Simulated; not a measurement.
# Bands by layer and vacuum level of the (100) face of fcc Al (8-atom slab), part 2 of 2

Aim: the bands that angle-resolved photoemission would see on the (100) face of fcc Al (8-atom slab), and the vacuum level.

What experiments report for this system:
- Work function, clean Al(100): 4.41 eV (quoted literature experimental value). Quoted in “Microstructure, Corrosion and Mechanical Properties of TiC Particles/Al-5Mg Composite Fillers for Tungsten Arc Welding of 5083 Aluminum Alloy”, 2019, pmc:6766326.
- Band energy, surface-state band bottom at Gamma-bar, energy below Fermi level: 2.76 eV (angle-resolved UPS (He I); sputtered and annealed clean single-crystal surface; Band bottom from a parabolic fit to the photoemission dispersion; Table II credits the experimental values to ref. 10). Quoted in “Theoretical analysis of the electronic structure of the stable and metastable c(2x2) phases of Na on Al(001): Comparison with angle-resolved ultra-violet photoemission spectra”, 1998, arxiv:cond-mat/9808012.

DFT, PBEsol, plane-wave PAW, default files, scalar-relativistic.

So far, work function, upper face (eV): step 2 (relaxation) 4.34.

## 3. Bands by layer (continued)

A(k,E), middle over k along the path and E. Zero: Fermi level.

Ten even steps from '_' (0.01 eV⁻¹) to '@' (2.40 eV⁻¹), each cell a mean:
```
==++----++==______::..__......----++::::....==______::..__..
::##====--==..____--..__....::..==--......__--..____--..__..
**==::**--__..::::--..::..__....----::::::::__::::::--..::..
++==++====__________..::..__....::==::__......________..::__
##==++==::__________......::__..::--::..__--::________..__..
##**++--::__________--::--==::__::++..::--::__________--::--
@@**====__..________==......::::----::::__--..______..--::..
@@++==....__..____........__::====--....==--________..::....
----==::____......__..::::--..__::::::..::..__......__..::::
**++::______________..--......::==--------..__________::--..
##==::....__..______..::__..::--::--::::::..__..______..::__
....____..____..____..::--::::--..__::::--::____..____..::--
::::......__________..::..::..::....------__..________..::::
__..::____::______....==....==--::..++::..__..______..__++..
__::______..::__..::__..====..==__..::**..__....__....__..++
__::::....__..--::____..::::==____::----__..__..--::__....::
____..____..________..::++==++--::..--++......________..--++
____--..__..______..____::----......::....__..______..__..::
____......__..__....__..--++::::::..--..__..__..__........==
____......____....__..::++##::....--__--::....__....__..::**
____::::__..______..__......==::--::____......______........
______..::__..____....::::__..==--______--::__..__......::::
```
Columns: k along the path (Å⁻¹) from 0 to 6.20 (not evenly spaced); rows upwards: E (eV) from -7.7 to 1.29.

Peaks of A(k,E) at the labelled points: for each region the eleven nearest the zero at most, each over 6 % of that point's highest, and the highest may be left out; weight and spread sum the levels within three half widths or 0.3 eV, so near peaks share levels. Peaks of the spectral function, the first 40 of 114 rows:

| point | weight on | E (eV) | A (1/eV) | weight near the peak | rms spread of levels (eV) |
| --- | --- | --- | --- | --- | --- |
| (½,0) | total | -2.88 | 6.95 | 2 | 0 |
| (½,0) | total | -2.5 | 7.099 | 2 | 0 |
| (½,0) | total | -1.86 | 7.577 | 4 | 0.139 |
| (½,0) | total | -1.58 | 7.957 | 4 | 0.139 |
| (½,0) | total | -1.14 | 10.51 | 4 | 0.055 |
| (½,0) | total | -0.54 | 7.135 | 2 | 0 |
| (½,0) | total | 0.02 | 7.203 | 2 | 0 |
| (½,0) | total | 0.38 | 7.059 | 2 | 0 |
| (½,0) | total | 1.24 | 6.525 | 2 | 0 |
| (½,0) | top | -2.88 | 0.772 | 0.195 | 0 |
| (½,0) | top | -2.5 | 1.759 | 0.515 | 0 |
| (½,0) | top | -1.86 | 2.224 | 0.839 | 0.119 |
| (½,0) | top | -1.58 | 1.094 | 0.839 | 0.119 |
| (½,0) | top | -1.12 | 2.717 | 1.051 | 0.055 |
| (½,0) | top | -0.54 | 1.943 | 0.55 | 0 |
| (½,0) | top | 0.02 | 1.801 | 0.49 | 0 |
| (½,0) | top | 0.38 | 2.179 | 0.63 | 0 |
| (½,0) | top | 1.24 | 1.891 | 0.581 | 0 |
| (½,0) | middle | -2.88 | 4.377 | 1.32 | 0 |
| (½,0) | middle | -2.5 | 2.113 | 0.537 | 0 |
| (½,0) | middle | -1.84 | 2.713 | 1.957 | 0.131 |
| (½,0) | middle | -1.58 | 4.704 | 1.957 | 0.131 |
| (½,0) | middle | -1.1 | 3.808 | 1.353 | 0.054 |
| (½,0) | middle | -0.54 | 2.764 | 0.78 | 0 |
| (½,0) | middle | 0.02 | 2.297 | 0.627 | 0 |
| (½,0) | middle | 0.38 | 2.385 | 0.677 | 0 |
| (½,0) | middle | 1.24 | 2.028 | 0.619 | 0 |
| Γ | total | -6.62 | 3.207 | 1 | 0 |
| Γ | total | -5.08 | 3.216 | 1 | 0 |
| Γ | total | -3.32 | 3.203 | 1 | 0 |
| Γ | total | -2.22 | 3.224 | 1 | 0 |
| Γ | total | 0.24 | 3.177 | 1 | 0 |
| Γ | top | -6.62 | 0.915 | 0.285 | 0 |
| Γ | top | -5.08 | 0.874 | 0.272 | 0 |
| Γ | top | -3.32 | 1.066 | 0.333 | 0 |
| Γ | top | -2.22 | 1.029 | 0.319 | 0 |
| Γ | top | 0.24 | 0.87 | 0.273 | 0 |
| Γ | middle | -6.62 | 0.99 | 0.308 | 0 |
| Γ | middle | -5.08 | 1.384 | 0.432 | 0 |
| Γ | middle | -3.32 | 0.643 | 0.199 | 0 |

The DOS has structure finer than the step of the table below, so its rows give means over 0.5 eV, whole bins alone (the curve runs from -12.9 to 1.23 eV). Peaks (eV: height): total -7.08: 2.23, -5.17: 2.77, -4.47: 2.99, -3.17: 3.48, -1.38: 3.80, 0.42: 3.71, 1.12: 4.66; Al 3p -4.47: 1.97, -3.17: 2.35, -2.08: 2.50, -1.38: 2.59, -0.17: 2.60, 0.53: 2.50, 1.12: 2.96; Al 3s -5.17: 0.887, -4.47: 0.987, -3.17: 1.08, -2.38: 1.03, -1.38: 1.11, 0.03: 1.09, 1.12: 1.36.

The DOS by E, zero at the Fermi level; means over each step; values in states/eV/cell:

| E (eV) | total | Al 3p | Al 3s |
| --- | --- | --- | --- |
| -12.0 | 0 | 0 | 0 |
| -11.5 | 0.00175 | 2.3e-4 | 0.00151 |
| -11.0 | 0.210 | 0.0494 | 0.161 |
| -10.5 | 0.605 | 0.243 | 0.362 |
| -10.0 | 0.825 | 0.426 | 0.397 |
| -9.5 | 1.06 | 0.611 | 0.448 |
| -9.0 | 1.32 | 0.808 | 0.506 |
| -8.5 | 1.42 | 0.906 | 0.513 |
| -8.0 | 1.55 | 1.01 | 0.538 |
| -7.5 | 1.73 | 1.14 | 0.584 |
| -7.0 | 1.83 | 1.21 | 0.610 |
| -6.5 | 2.13 | 1.41 | 0.710 |
| -6.0 | 2.08 | 1.39 | 0.681 |
| -5.5 | 2.25 | 1.50 | 0.732 |
| -5.0 | 2.30 | 1.54 | 0.739 |
| -4.5 | 2.75 | 1.83 | 0.898 |
| -4.0 | 2.49 | 1.71 | 0.758 |
| -3.5 | 2.64 | 1.73 | 0.872 |
| -3.0 | 3.06 | 2.10 | 0.920 |
| -2.5 | 3.05 | 2.04 | 0.955 |
| -2.0 | 3.16 | 2.30 | 0.798 |
| -1.5 | 3.34 | 2.31 | 0.952 |
| -1.0 | 3.21 | 2.21 | 0.893 |
| -0.5 | 3.18 | 2.26 | 0.794 |
| 0.0 | 3.53 | 2.35 | 1.01 |
| 0.5 | 3.35 | 2.23 | 0.918 |

This run's widths, added to any smearing of the DOS itself: Gaussian 0.1 eV, Lorentzian 0.2 eV plus 0.03 an eV of depth. Table of intensity by binding energy, zero at the Fermi level; values in % of the maximum within 13 eV:

| binding energy (eV) | 21.2 eV | 60 eV | 1486.7 eV | 8047.8 eV | 9251.7 eV |
| --- | --- | --- | --- | --- | --- |
| -1.0 | 3.21 | 3.17 | 3.22 | 3.22 | 3.22 |
| -0.5 | 6.56 | 6.56 | 6.58 | 6.55 | 6.55 |
| 0.0 | 51.8 | 51.9 | 52.0 | 52.0 | 52.0 |
| 0.5 | 80.9 | 84.7 | 80.8 | 79.4 | 79.3 |
| 1.0 | 89.5 | 90.7 | 89.7 | 89.4 | 89.4 |
| 1.5 | 94.7 | 95.0 | 94.6 | 94.4 | 94.3 |
| 2.0 | 86.8 | 90.9 | 85.5 | 83.7 | 83.7 |
| 2.5 | 93.2 | 88.1 | 93.6 | 94.5 | 94.5 |
| 3.0 | 90.2 | 84.5 | 90.6 | 91.3 | 91.3 |
| 3.5 | 84.3 | 75.6 | 85.4 | 87.0 | 87.0 |
| 4.0 | 78.2 | 70.7 | 79.1 | 80.0 | 80.0 |
| 4.5 | 84.1 | 74.5 | 85.3 | 86.9 | 86.9 |
| 5.0 | 73.7 | 64.8 | 74.6 | 75.9 | 75.9 |
| 5.5 | 70.9 | 61.5 | 72.2 | 73.7 | 73.8 |
| 6.0 | 67.3 | 58.4 | 68.5 | 70.0 | 70.0 |
| 6.5 | 66.3 | 56.5 | 67.8 | 69.5 | 69.5 |
| 7.0 | 59.2 | 50.1 | 60.7 | 62.3 | 62.4 |
| 7.5 | 55.5 | 46.1 | 57.2 | 58.8 | 58.9 |
| 8.0 | 50.7 | 41.3 | 52.5 | 54.3 | 54.3 |
| 8.5 | 47.3 | 37.4 | 49.3 | 51.3 | 51.4 |
| 9.0 | 44.0 | 33.2 | 46.3 | 48.6 | 48.7 |
| 9.5 | 38.3 | 27.1 | 40.8 | 43.5 | 43.6 |
| 10.0 | 32.7 | 21.3 | 35.5 | 38.5 | 38.6 |
| 10.5 | 26.0 | 15.2 | 28.8 | 31.9 | 32.0 |
| 11.0 | 13.9 | 7.56 | 15.7 | 17.6 | 17.7 |
| 11.5 | - | 3.00 | 5.43 | 5.97 | 5.99 |
| 12.0 | - | 1.76 | 2.84 | 3.07 | 3.08 |
| 12.5 | - | 1.25 | 1.89 | 2.03 | 2.03 |

Maxima picked by a test of local sharpness, so broad peaks and shoulders can be missing; peaks within 0.45 eV of a curve's cut are left out. Valence peaks, by row:

| photon energy (eV) | binding energy (eV) | height (% of the maximum within 13 eV) | main shell | its share (%) |
| --- | --- | --- | --- | --- |
| 21.2 | 7.05 | 59.62 | Al 3s | 81.49 |
| 21.2 | 6.3 | 69.38 | Al 3s | 81.49 |
| 21.2 | 5.2 | 75.77 | Al 3s | 80.92 |
| 21.2 | 4.45 | 84.58 | Al 3s | 80.9 |
| 21.2 | 3.2 | 93.31 | Al 3s | 80.14 |
| 21.2 | 2.35 | 95.18 | Al 3s | 78.95 |
| 21.2 | 1.35 | 100 | Al 3s | 77.86 |
| 21.2 | 0.2 | 81.19 | Al 3s | 75.28 |
| 60 | 7.05 | 50.42 | Al 3p | 52.01 |
| 60 | 6.25 | 59.4 | Al 3p | 51.54 |
| 60 | 5.15 | 66.61 | Al 3p | 52.13 |
| 60 | 4.45 | 74.94 | Al 3p | 52.68 |
| 60 | 3.15 | 85.94 | Al 3p | 54.71 |
| 60 | 2.2 | 93.7 | Al 3p | 59.31 |
| 60 | 1.35 | 100 | Al 3p | 59.82 |
| 60 | 0.25 | 85.26 | Al 3p | 64.71 |
| 1487 | 7.1 | 61.27 | Al 3s | 87.35 |
| 1487 | 6.3 | 70.9 | Al 3s | 87.26 |
| 1487 | 5.2 | 76.87 | Al 3s | 86.8 |
| 1487 | 4.45 | 85.77 | Al 3s | 86.82 |
| 1487 | 3.2 | 94.15 | Al 3s | 86.32 |
| 1487 | 2.35 | 95.21 | Al 3s | 85.58 |
| 1487 | 1.35 | 100 | Al 3s | 84.93 |
| 1487 | 0.2 | 80.98 | Al 3s | 83.12 |
| 8048 | 7.1 | 62.91 | Al 3s | 98.02 |
| 8048 | 6.3 | 72.61 | Al 3s | 98 |
| 8048 | 5.2 | 78.24 | Al 3s | 97.92 |
| 8048 | 4.45 | 87.32 | Al 3s | 97.92 |
| 8048 | 3.2 | 95.36 | Al 3s | 97.84 |
| 8048 | 2.4 | 95.7 | Al 3s | 97.76 |
| 8048 | 1.35 | 100 | Al 3s | 97.6 |
| 8048 | 0.2 | 79.74 | Al 3s | 97.27 |
| 9252 | 7.1 | 62.96 | Al 3s | 98.31 |
| 9252 | 6.3 | 72.66 | Al 3s | 98.29 |
| 9252 | 5.2 | 78.28 | Al 3s | 98.22 |
| 9252 | 4.45 | 87.36 | Al 3s | 98.23 |
| 9252 | 3.2 | 95.39 | Al 3s | 98.15 |
| 9252 | 2.4 | 95.72 | Al 3s | 98.09 |
| 9252 | 1.35 | 100 | Al 3s | 97.95 |
| 9252 | 0.2 | 79.7 | Al 3s | 97.67 |

The planar mean, electrostatic potential oscillates, so the rows of the table below give means over windows of 1.96 Å about each position, cut where the curve ends. Its maxima inside the range that stand out by 2 % of the span (Å: eV): 9.1: -2.02, 11.2: -2.27, 13.1: -2.44, 15.1: -1.94, 17.0: -2.44, 19.0: -2.27, 21.1: -2.02. Its minima: 8.1: -5.89, 10.2: -6.05, 12.2: -6.06, 14.1: -6.07, 16.1: -6.07, 18.0: -6.06, 20.0: -6.05, 22.1: -5.89.

From the Fermi level. Planar mean, electrostatic potential against z; means over each step:

z (Å), planar mean, electrostatic potential (eV) and a bar from the least value:
```
     0.98       4.30 ##############################
     2.94       4.30 ##############################
     4.90       4.27 ##############################
     6.86       0.69 ##################
     8.82      -4.50 #
    10.78      -4.65 
    12.74      -4.77 
    14.70      -4.54 #
    16.66      -4.77 
    18.62      -4.66 
    20.58      -4.58 #
    22.54      -3.03 ######
    24.50       4.04 #############################
    26.46       4.30 ##############################
    28.42       4.30 ##############################
```

Shapes are the site's partial DOS without matrix elements, which overweights lines from ligand s bands. Table of intensity by emission energy less the core level's binding energy, zero at the Fermi level; read off at these points; values in % of the unpolarised maximum:

| emission energy less the core level's binding energy (eV) | Al K-beta | Al K-beta, E along x | Al K-beta, E along y | Al K-beta, E along z | Al L2,3 |
| --- | --- | --- | --- | --- | --- |
| -12.50 | 1.86 | 1.89 | 1.89 | 1.81 | 1.10 |
| -12.00 | 2.49 | 2.52 | 2.52 | 2.42 | 1.74 |
| -11.50 | 3.74 | 3.77 | 3.77 | 3.68 | 3.92 |
| -11.00 | 6.94 | 6.97 | 6.97 | 6.87 | 16.3 |
| -10.50 | 13.1 | 13.2 | 13.2 | 12.7 | 31.8 |
| -10.00 | 20.3 | 20.7 | 20.7 | 19.6 | 37.6 |
| -9.50 | 27.5 | 28.0 | 28.0 | 26.5 | 42.2 |
| -9.00 | 34.4 | 34.8 | 34.8 | 33.8 | 47.2 |
| -8.50 | 40.1 | 41.0 | 41.0 | 38.3 | 49.3 |
| -8.00 | 45.4 | 46.4 | 46.4 | 43.4 | 51.9 |
| -7.50 | 50.9 | 51.6 | 51.6 | 49.4 | 56.4 |
| -7.00 | 54.8 | 56.3 | 56.3 | 51.6 | 59.5 |
| -6.50 | 60.4 | 61.3 | 61.3 | 58.5 | 67.3 |
| -6.00 | 63.7 | 64.8 | 64.8 | 61.4 | 66.7 |
| -5.50 | 67.5 | 70.4 | 70.4 | 61.8 | 70.6 |
| -5.00 | 71.1 | 72.7 | 72.7 | 67.9 | 72.0 |
| -4.50 | 77.1 | 79.2 | 79.2 | 72.8 | 85.2 |
| -4.00 | 78.6 | 82.7 | 82.7 | 70.5 | 75.3 |
| -3.50 | 81.8 | 86.6 | 86.6 | 72.1 | 83.8 |
| -3.00 | 89.7 | 94.8 | 94.8 | 79.4 | 88.2 |
| -2.50 | 92.8 | 96.1 | 96.1 | 86.2 | 92.5 |
| -2.17 | 98.0 | 98.0 | 98.0 | 98.0 | 87.3 |
| -2.00 | 98.8 | 96.9 | 96.9 | 103 | 78.3 |
| -1.50 | 99.5 | 94.4 | 94.4 | 109 | 92.9 |
| -1.38 | 100.0 | 94.7 | 94.7 | 110 | 99.0 |
| -1.00 | 96.9 | 91.4 | 91.4 | 108 | 87.5 |
| -0.50 | 91.8 | 86.3 | 86.3 | 102 | 78.1 |
| 0.00 | 55.8 | 53.0 | 53.0 | 56.5 | 51.5 |
| 0.50 | 14.5 | 13.8 | 13.8 | 14.9 | 0.952 |
| 1.00 | 6.80 | 6.55 | 6.55 | 7.02 | 0.610 |

Sums over each group's atoms; left-over states aren't shared out by site. Site centres, by row:

| group | element | shell | occupied states | centre of occupied part (eV) | centre up to the window's top (eV) |
| --- | --- | --- | --- | --- | --- |
| layer 1 | Al | 3s | 1.09 | -4.232 | -3.686 |
| layer 1 | Al | 3p | 1.866 | -3.305 | -2.427 |
| layer 2 | Al | 3s | 0.9074 | -4.936 | -4.021 |
| layer 2 | Al | 3p | 2.047 | -4.338 | -3.683 |
| layer 3 | Al | 3s | 0.9191 | -4.81 | -3.989 |
| layer 3 | Al | 3p | 2.037 | -4.346 | -3.628 |
| middle | Al | 3s | 1.827 | -4.839 | -3.958 |
| middle | Al | 3p | 4.087 | -4.289 | -3.591 |
| other layers | Al | 3s | 2.916 | -4.633 | -3.889 |
| other layers | Al | 3p | 5.951 | -4.017 | -3.243 |

Recipe: projected DOS times atomic cross section and asymmetry factor (linear light, 10° from the polarisation), occupied states only, Fermi edge at 20 K, a Lorentzian width of 0.2 eV growing by 0.03 eV per eV of binding energy, and a resolution of 0.1 eV. Each atom is damped by exp[−depth/(λ cos θ)], θ = 45° from the normal, λ from the universal curve. Curves are cut 10 eV under the photon energy, above any shell that the free atom's threshold puts out of reach, or at the lower edge of the window: 11.2 eV at 21.2 eV, 12.9 eV at 60 eV, 12.9 eV at 1486.7 eV, 12.9 eV at 8047.8 eV and 12.9 eV at 9251.7 eV. Matrix elements of the solid and inelastic losses aren't modelled, nor non-dipole terms, which matter above 3 keV.

Share of each shell in the spectrum's area (%), by photon energy:

| shell | 21.2 eV | 60 eV | 1486.7 eV | 8047.8 eV | 9251.7 eV |
| --- | --- | --- | --- | --- | --- |
| Al 3s | 80.4 | 45.1 | 86.6 | 97.9 | 98.2 |
| Al 3p | 19.6 | 54.9 | 13.4 | 2.1 | 1.8 |

Cross sections used, in Mb an electron:

| shell | 21.2 eV | 60 eV | 1486.7 eV | 8047.8 eV | 9251.7 eV |
| --- | --- | --- | --- | --- | --- |
| Al 3s | 0.15 | 0.11 | 3.5e-4 | 4.3e-6 | 2.9e-6 |
| Al 3p | 0.070 | 0.084 | 4.0e-5 | 1.0e-7 | 5.9e-8 |

Regions along c: top from 19.1 to 26.1 Å, middle from 12.1 to 18.1 Å.

States with weight above 0.08 nearest the zero at (½,0) of the zone, within the window kept, -8.0 to 1.3 eV (levels that the program groups as degenerate share a row):

| E (eV) | weight, total | weight, top | weight, middle |
| --- | --- | --- | --- |
| -2.88 | 2.00 | 0.20 | 1.32 |
| -2.50 | 2.00 | 0.52 | 0.54 |
| -1.85 | 2.00 | 0.64 | 0.64 |
| -1.58 | 2.00 | 0.20 | 1.31 |
| -1.19 | 2.00 | 0.52 | 0.52 |
| -1.08 | 2.00 | 0.53 | 0.84 |
| -0.54 | 2.00 | 0.55 | 0.78 |
| 0.02 | 2.00 | 0.49 | 0.63 |
| 0.39 | 2.00 | 0.63 | 0.68 |
| 1.23 | 2.00 | 0.58 | 0.62 |

States with weight above 0.08 nearest the zero at Γ of the zone, within the window kept, -8.0 to 1.3 eV (levels that the program groups as degenerate share a row):

| E (eV) | weight, total | weight, top | weight, middle |
| --- | --- | --- | --- |
| -7.93 | 1.00 | 0.25 | 0.31 |
| -6.63 | 1.00 | 0.28 | 0.31 |
| -5.08 | 1.00 | 0.27 | 0.43 |
| -3.31 | 1.00 | 0.33 | 0.20 |
| -2.22 | 1.00 | 0.32 | 0.25 |
| 0.23 | 1.00 | 0.27 | 0.40 |

States with weight above 0.08 nearest the zero at (0,½) of the zone, within the window kept, -8.0 to 1.3 eV (levels that the program groups as degenerate share a row):

| E (eV) | weight, total | weight, top | weight, middle |
| --- | --- | --- | --- |
| -6.61 | 2.00 | 0.20 | 1.32 |
| -6.21 | 2.00 | 0.52 | 0.52 |
| -5.54 | 2.00 | 0.63 | 0.66 |
| -4.70 | 2.00 | 0.54 | 0.84 |
| -3.57 | 2.00 | 0.50 | 0.61 |
| -2.31 | 2.00 | 0.56 | 0.63 |
| -0.79 | 2.00 | 0.53 | 0.88 |
| 0.93 | 2.00 | 0.67 | 0.41 |

States with weight above 0.08 nearest the zero at (½,½) of the zone, within the window kept, -8.0 to 1.3 eV (levels that the program groups as degenerate share a row):

| E (eV) | weight, total | weight, top | weight, middle |
| --- | --- | --- | --- |
| -6.61 | 2.00 | 0.20 | 1.32 |
| -6.21 | 2.00 | 0.52 | 0.52 |
| -5.54 | 2.00 | 0.63 | 0.66 |
| -4.70 | 2.00 | 0.54 | 0.84 |
| -3.57 | 2.00 | 0.50 | 0.61 |
| -2.31 | 2.00 | 0.56 | 0.63 |
| -0.79 | 2.00 | 0.53 | 0.88 |
| 0.93 | 2.00 | 0.67 | 0.41 |

The largest force component on a free atom is 0.046 eV/Å, a little over the usual target of 0.03 eV/Å. The work function differs by 0.03 eV from that of the relaxation's coarser mesh, a measure of the mesh error. At the Fermi level the DOS is 3.63 states/eV a cell, and on the broadened curves Al 3p holds 65 % of the total there.

## 4. Summary of results

| Property | Result |
| --- | --- |
| work function | 4.30 eV |

**Reading.** The Fermi level of the (100) face of fcc Al (8-atom slab) lies 4.30 eV below the vacuum. No level with weight over 0.3 between −3.0 and 1.4 eV at the labelled points has over 36 % of its weight in the top region and under 6 % in the middle, the test used here for a surface state; levels near these limits can still be surface states of a thicker slab. At 21.2 eV the valence spectrum has its highest listed peaks within 10.8 eV at 0.2 eV (Al 3s), 1.4 eV (Al 3s), 2.4 eV (Al 3s), 3.2 eV (Al 3s) and 4.5 eV (Al 3s). At 1486.7 eV the valence spectrum has its highest listed peaks within 12.5 eV at 0.2 eV (Al 3s), 1.4 eV (Al 3s), 2.4 eV (Al 3s), 3.2 eV (Al 3s) and 4.5 eV (Al 3s). The shell named is the one with most of the intensity, cross sections included, not always the one with most states there. In the main run, from 1486.7 eV towards hard X-rays the Al 3s share grows by 12 points, as its cross section falls more slowly with photon energy than those of the shells it gains on. Against experiment, the work function is 4.30 eV here and 4.41 eV measured (quoted in “Microstructure, Corrosion and Mechanical Properties of TiC Particles/Al-5Mg Composite Fillers for Tungsten Arc Welding of 5083 Aluminum Alloy”, 2019, pmc:6766326), 0.11 eV lower in the calculation. Small or evenly spaced maxima in the DOS and spectra can be ripples of the k-mesh or the slab's few quantum-well levels. The slab's own atoms span 14.0 Å, so bulk bands appear as a few quantum-well levels, and states of the two faces can mix.

What the underlying runs cost (PBEsol, Al, 8 atoms, cutoff 420 eV), all on 4 threads of AMD EPYC 7R13 (Zen 3), shared host:

| run | k-mesh | wall time |
| --- | --- | --- |
| relaxation of atoms | 14×14×1 | 5 s |
| SCF, states at listed k-points, fields at the nuclei and DOS | 18×18×1 | 9.5 s |

[Logs are printed without paths, hosts, clocks, repeated set-up lines and the standing remarks that a program may print on its own settings, such as how far it seeks lower states.]

[Hosts, paths, dates, database ids (printed as entryN), source tags and the programs' standing remarks are cut or masked in the printed files.]

[Maps of the electrostatic potential energy from the program leave out the sawtooth potential of an applied field or a dipole correction, so their vacuum need not be flat; work functions include it.]
